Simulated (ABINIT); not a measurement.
**SnS2 (Berndtite-2T): one start, several treatments of the self-energy**

How much does the gap of SnS2 (Berndtite-2T) depend on the approximation to the self-energy?

Program: ABINIT 10.8.3. Level of theory: PBE and many-body steps on it, plane waves. Results are calculated unless marked as measured.

Report form: the programs' logs are mostly left out.

The database entry behind the starting cell differs from later determinations by our own check (c about 0.5 % short), so it need not match the best structure at ambient conditions.

## 1. The starting structure

Symmetry: P-3m1, No. 164, trigonal system. The conventional cell has a = 3.639 Å, b = 3.639 Å, c = 5.868 Å, α = 90.00°, β = 90.00°, γ = 120.00°. Nearest to Sn lie 6 S at 2.56 Å. S has 3 Sn at 2.56 Å nearest. Farther neighbours and most contacts between anions are not listed.

The cell and positions come from the Crystallography Open Database and are kept as given unless a step says otherwise.

## 2. Empty states on the mesh, 3×3×4 mesh, 221 bands

This step: ABINIT 10.8.3; DFT, PBE, plane waves, norm-conserving pseudopotentials.

The sums over transitions need many empty states on a uniform mesh; this step solves for them.

The input, run.abi:

```
acell 3*1.0 Angstrom
rprim 
  3.639000000016 -0.000000000004 0.000000000000
  -1.819500000005 3.151466444388 0.000000000000
  0.000000000000 0.000000000000 5.868000000000
ntypat 2
znucl 50 16
natom 3
typat 1 2 2
xred 
  0.000000000000 0.000000000000 0.000000000000
  0.333333333333 0.666666666667 0.250000000000
  0.666666666667 0.333333333333 0.750000000000
pp_dirpath "pseudos"
pseudos "Sn.upf, S.upf"
ecut 32
ngkpt 3 3 4
nshiftk 1
shiftk 0 0 0
kptopt 1
chksymbreak 0
irdden 1
istwfk *1
nband 221
prtvol 0
optdriver 6
gwr_task "HDIAGO"
paral_kgb 0
occopt 1
indata_prefix "in"
outdata_prefix "out"
tmpdata_prefix "tmp"
```

Command:

```bash
> OMP_NUM_THREADS=1 mpirun -n 8 abinit run.abi > log
```

Run time: 55 s. Hardware: 8 MPI ranks of Intel Xeon 6975P-C (Granite Rapids), shared host; peak memory 7.2 GiB.

Numbers from this step:

* gap: 1.719 eV
* k of the valence top: 0, 0, 0
* k of the conduction bottom: -0.3333, 0, 0.25
* least direct gap: 1.952 eV
* k points computed: 10
* lowest point of the top converged band, above the valence top: 108.6250 eV

On this mesh the gap is 1.719 eV.

The density comes from a self-consistent run that is not shown.

## 3. Screening, 3×3×4 mesh, 213 bands, screening to 190.5 eV

The RPA dielectric matrix is built and inverted for each q.

This step: RPA screening on PBE, plane waves, norm-conserving pseudopotentials.

run.abi, as its differences from that of step 2:

```diff
@@ -21,10 +21,11 @@
 chksymbreak 0
-irdden 1
 istwfk *1
-nband 221
-prtvol 0
-optdriver 6
-gwr_task "HDIAGO"
-paral_kgb 0
 occopt 1
+irdwfk 1
+optdriver 3
+nband 213
+ecuteps 7
+inclvkb 2
+awtr 1
+symchi 1
 indata_prefix "in"
```

The job ended after 41 s (8 MPI ranks; peak memory 2.1 GiB; 5.4 min of CPU time).

This step gave:

| Property | Result |
| --- | --- |
| ε∞ with local fields, on this mesh, along the program's q direction | 10.86 |
| the same without local fields | 12.65 |
| plasma frequency | 23.08 eV |
| plane waves in the screening matrix | 391 |

Local fields lower ε∞ by 14 %. On a Γ-centred mesh this coarse the value itself is usually too large, while a short band sum pulls it down.

## 4. G0W0, Godby-Needs plasmon pole

The self-energy is evaluated for the states that the input lists, and the levels follow from it, in one-shot runs by the linearised quasiparticle equation.

This step: G0W0 on PBE, plane waves, norm-conserving pseudopotentials.

run.abi, as its differences from that of step 3:

```diff
@@ -24,8 +24,17 @@
 irdwfk 1
-optdriver 3
+optdriver 4
 nband 213
+gwcalctyp 0
+ecutsigx 32
+symsigma 1
+nkptgw 2
+kptgw 
+  0.0000000000 0.0000000000 0.0000000000
+  -0.3333333333 0.0000000000 0.2500000000
+bdgw 
+  11 15
+  12 15
 ecuteps 7
-inclvkb 2
-awtr 1
-symchi 1
+irdscr 1
+ppmodel 1
 indata_prefix "in"
```

It took 21 s on 8 MPI ranks; peak memory 2.4 GiB.

Numbers from this step:

* G0W0 gap on the points computed: 2.588 eV
* starting gap on the mesh: 1.719 eV
* k of the valence top: 0, 0, 0
* k of the conduction bottom: -0.3333, 0, 0.25
* Z at the valence top: 0.778
* Z at the conduction bottom: 0.799
* least direct G0W0 gap on the computed points: 2.803 eV

The gap on the mesh goes from 1.72 eV to 2.59 eV, a correction of +0.87 eV.

## 5. G0W0, Hybertsen-Louie plasmon pole

run.abi, as its differences from that of step 4:

```diff
@@ -38,3 +38,3 @@
 irdscr 1
-ppmodel 1
+ppmodel 2
 indata_prefix "in"
```

It took 22 s on 8 MPI ranks; peak memory 2.2 GiB.

Numbers from this step:

```
G0W0 gap on the points computed              : 2.534 eV
starting gap on the mesh                     : 1.719 eV
k of the valence top                         : 0, 0, 0
k of the conduction bottom                   : -0.3333, 0, 0.25
Z at the valence top                         : 0.828
Z at the conduction bottom                   : 0.838
least direct G0W0 gap on the computed points : 2.786 eV
```

Against G0W0 in ABINIT (3×3×4 mesh, 213 bands, screening to 190.5 eV, Godby-Needs plasmon pole), the gap moves by −0.054 eV.

## 6. G0W0, von der Linden-Horsch plasmon pole

run.abi, as its differences from that of step 5:

```diff
@@ -38,3 +38,3 @@
 irdscr 1
-ppmodel 2
+ppmodel 3
 indata_prefix "in"
```

Wall time 13 s (8 MPI ranks); peak memory 2 GiB; 98 s of CPU time.

Numbers from this step:

```
G0W0 gap on the points computed              : 2.658 eV
starting gap on the mesh                     : 1.719 eV
k of the valence top                         : 0, 0, 0
k of the conduction bottom                   : -0.3333, 0, 0.25
least direct G0W0 gap on the computed points : 2.866 eV
```

Against G0W0 in ABINIT (3×3×4 mesh, 213 bands, screening to 190.5 eV, Godby-Needs plasmon pole), the gap moves by +0.070 eV.

## 7. G0W0, Engel-Farid plasmon pole

run.abi, as its differences from that of step 6:

```diff
@@ -38,3 +38,3 @@
 irdscr 1
-ppmodel 3
+ppmodel 4
 indata_prefix "in"
```

Run time: 12 s. Hardware: 8 MPI ranks; peak memory 2.1 GiB; 93 s of CPU time.

Numbers from this step:

- G0W0 gap on the points computed: 2.602 eV
- starting gap on the mesh: 1.719 eV
- k of the valence top: 0, 0, 0
- k of the conduction bottom: -0.3333, 0, 0.25
- least direct G0W0 gap on the computed points: 2.774 eV

Against G0W0 in ABINIT (3×3×4 mesh, 213 bands, screening to 190.5 eV, Godby-Needs plasmon pole), the gap moves by +0.014 eV.

## 8. One-shot SEX

This step: one-shot SEX on PBE, plane waves, norm-conserving pseudopotentials.

run.abi, as its differences from that of step 7:

```diff
@@ -26,3 +26,3 @@
 nband 213
-gwcalctyp 0
+gwcalctyp 6
 ecutsigx 32
@@ -38,3 +38,2 @@
 irdscr 1
-ppmodel 4
 indata_prefix "in"
```

Run time: 2.5 s. Hardware: 8 MPI ranks; peak memory 0.19 GiB.

This step gave:

```
quasiparticle gap on the points computed              : 1.847 eV
starting gap on the mesh                              : 1.719 eV
k of the valence top                                  : 0, 0, 0
k of the conduction bottom                            : -0.3333, 0, 0.25
least direct quasiparticle gap on the computed points : 2.294 eV
```

Against G0W0 in ABINIT (3×3×4 mesh, 213 bands, screening to 190.5 eV, Godby-Needs plasmon pole), the gap moves by −0.741 eV.

## 9. One-shot COHSEX

This step: one-shot COHSEX on PBE, plane waves, norm-conserving pseudopotentials.

run.abi, as its differences from that of step 8:

```diff
@@ -26,3 +26,3 @@
 nband 213
-gwcalctyp 6
+gwcalctyp 7
 ecutsigx 32
```

Elapsed: 2.5 s, on 8 MPI ranks; peak memory 0.19 GiB.

This step gave:

```yaml
quasiparticle_gap_on_the_points_computed: 3.17 eV
starting_gap_on_the_mesh: 1.719 eV
k_of_the_valence_top: 0, 0, 0
k_of_the_conduction_bottom: -0.3333, 0, 0.25
least_direct_quasiparticle_gap_on_the_computed_points: 3.308 eV
```

Against G0W0 in ABINIT (3×3×4 mesh, 213 bands, screening to 190.5 eV, Godby-Needs plasmon pole), the gap moves by +0.582 eV.

## 10. One-shot Hartree-Fock

This step: one-shot Hartree-Fock on PBE, plane waves, norm-conserving pseudopotentials.

run.abi, as its differences from that of step 9:

```diff
@@ -25,4 +25,4 @@
 optdriver 4
-nband 213
-gwcalctyp 7
+nband 17
+gwcalctyp 5
 ecutsigx 32
@@ -36,4 +36,4 @@
   12 15
-ecuteps 7
-irdscr 1
+ixc_sigma 40
+fftgw 31
 indata_prefix "in"
```

The job ended after 2.4 s (8 MPI ranks; peak memory 0.12 GiB).

Numbers from this step:

| Quantity | Value |
| --- | --- |
| quasiparticle gap on the points computed | 7.497 eV |
| starting gap on the mesh | 1.719 eV |
| k of the valence top | 0, 0, 0 |
| k of the conduction bottom | -0.3333, 0, 0.25 |
| least direct quasiparticle gap on the computed points | 7.897 eV |

Against G0W0 in ABINIT (3×3×4 mesh, 213 bands, screening to 190.5 eV, Godby-Needs plasmon pole), the gap moves by +4.909 eV.

## 11. Screening, 3×3×4 mesh, 213 bands, screening to 190.5 eV

This step: RPA screening on PBE, plane waves, norm-conserving pseudopotentials.

run.abi, as its differences from that of step 10:

```diff
@@ -24,16 +24,11 @@
 irdwfk 1
-optdriver 4
-nband 17
-gwcalctyp 5
-ecutsigx 32
-symsigma 1
-nkptgw 2
-kptgw 
-  0.0000000000 0.0000000000 0.0000000000
-  -0.3333333333 0.0000000000 0.2500000000
-bdgw 
-  11 15
-  12 15
-ixc_sigma 40
-fftgw 31
+optdriver 3
+nband 213
+ecuteps 7
+inclvkb 2
+awtr 1
+symchi 1
+gwcalctyp 1
+nfreqre 0
+nfreqim 16
 indata_prefix "in"
```

It took 3.3 min on 8 MPI ranks; peak memory 2.4 GiB.

This step gave:

```yaml
eps_infinity_with_local_fields_on_this_mesh_along_the_program_s_q_direction: 10.86
the_same_without_local_fields: 12.65
plasma_frequency: 23.08 eV
plane_waves_in_the_screening_matrix: 391
```

## 12. G0W0, analytic continuation

This step: G0W0 on PBE, plane waves, norm-conserving pseudopotentials.

run.abi, as its differences from that of step 11:

```diff
@@ -24,11 +24,18 @@
 irdwfk 1
-optdriver 3
+optdriver 4
 nband 213
+gwcalctyp 1
+ecutsigx 32
+symsigma 1
+nkptgw 2
+kptgw 
+  0.0000000000 0.0000000000 0.0000000000
+  -0.3333333333 0.0000000000 0.2500000000
+bdgw 
+  11 15
+  12 15
 ecuteps 7
-inclvkb 2
-awtr 1
-symchi 1
-gwcalctyp 1
-nfreqre 0
-nfreqim 16
+irdscr 1
+nomegasi 12
+omegasimax 25 eV
 indata_prefix "in"
```

It took 19 s on 8 MPI ranks; peak memory 2.7 GiB.

Numbers from this step:

```
G0W0 gap on the points computed              : 2.474 eV
starting gap on the mesh                     : 1.719 eV
k of the valence top                         : 0, 0, 0
k of the conduction bottom                   : -0.3333, 0, 0.25
least direct G0W0 gap on the computed points : 2.621 eV
```

Against G0W0 in ABINIT (3×3×4 mesh, 213 bands, screening to 190.5 eV, Godby-Needs plasmon pole), the gap moves by −0.114 eV.

## 13. Side by side

Times are wall times on 8 MPI ranks of Intel Xeon 6975P-C (Granite Rapids), shared host, good to a factor of about two. A run's time includes the screening step that it read.

```
                                     run   mesh  bands  screening cutoff (eV)  DFT gap (eV)  gap on the mesh (eV)  direct (eV)  ε∞ used     time
          G0W0, Godby-Needs plasmon pole  3×3×4    213                  190.5         1.719                 2.588        2.803    10.86     62 s
      G0W0, Hybertsen-Louie plasmon pole  3×3×4    213                  190.5         1.719                 2.534        2.786    10.86     63 s
G0W0, von der Linden-Horsch plasmon pole  3×3×4    213                  190.5         1.719                 2.658        2.866    10.86     53 s
          G0W0, Engel-Farid plasmon pole  3×3×4    213                  190.5         1.719                 2.602        2.774    10.86     53 s
                            one-shot SEX  3×3×4    213                  190.5         1.719                 1.847        2.294    10.86     43 s
                         one-shot COHSEX  3×3×4    213                  190.5         1.719                 3.170        3.308    10.86     43 s
                   one-shot Hartree-Fock  3×3×4      -                      -         1.719                 7.497        7.897        -    2.4 s
             G0W0, analytic continuation  3×3×4    213                  190.5         1.719                 2.474        2.621    10.86  3.6 min
```

## 14. Results

* G0W0, Godby-Needs plasmon pole: 2.588 eV
* G0W0, Hybertsen-Louie plasmon pole: 2.534 eV
* G0W0, von der Linden-Horsch plasmon pole: 2.658 eV
* G0W0, Engel-Farid plasmon pole: 2.602 eV
* one-shot SEX: 1.847 eV
* one-shot COHSEX: 3.170 eV
* one-shot Hartree-Fock: 7.497 eV
* G0W0, analytic continuation: 2.474 eV
* known limits: not at the basis limit; exchange with frozen shells missing; no spin-orbit coupling; coarse k mesh

In words: G0W0, Hybertsen-Louie plasmon pole: −0.054 eV against G0W0, Godby-Needs plasmon pole. G0W0, von der Linden-Horsch plasmon pole: +0.070 eV against G0W0, Godby-Needs plasmon pole. G0W0, Engel-Farid plasmon pole: +0.014 eV against G0W0, Godby-Needs plasmon pole. One-shot SEX: −0.741 eV against G0W0, Godby-Needs plasmon pole. One-shot COHSEX: +0.582 eV against G0W0, Godby-Needs plasmon pole. One-shot Hartree-Fock: +4.909 eV against G0W0, Godby-Needs plasmon pole. G0W0, analytic continuation: −0.114 eV against G0W0, Godby-Needs plasmon pole. Bare exchange alone opens the gap to 7.50 eV; against G0W0, correlation takes back 4.91 eV. Static COHSEX lies above G0W0: it lacks the factor Z and overstates the Coulomb hole of the filled states. Bands and cutoff are finite, so the gap is not at the basis limit. The miss can reach some tenths of an eV and take either sign; the mesh is an error of its own. In the G0W0 runs levels were corrected at 2 k points alone, so a gap called «on the mesh» is the least over those, and an edge elsewhere would be missed. The 3×3×4 mesh is coarse for this cell, which bears on the long-range parts of exchange and screening. The norm-conserving file of at least one element keeps a d shell over frozen s and p shells of the same row. Exchange with those shells is missing from the self-energy, an error of 0.3 to 0.9 eV in cases checked, whose sign depends on which edge lies on those atoms. The many-body steps are scalar-relativistic: spin-orbit coupling is not in them.

[Paths, hosts, dates, memory and timing lines, banners, echoed tables and standing remarks are left out of the program output.]

[Logs are printed without paths, hosts, clocks, repeated set-up lines and the standing remarks that a program may print on its own settings, such as how far it seeks lower states.]

[Runs of the session that timed out or met a known fault of the program may be left out.]

[Hosts, paths, dates, database ids (printed as entryN), source tags and the programs' standing remarks are cut or masked in the printed files.]

[G0W0 gaps are taken among the corrected bands and points alone; a level outside them can change the order at an edge.]

[Where the unnamed code stands beside ABINIT at settings called matched, ABINIT's density can come from a denser mesh and the files from another edition; pairs whose starting gaps differed by over 0.03 eV were left out, so agreement reads better than it is.]
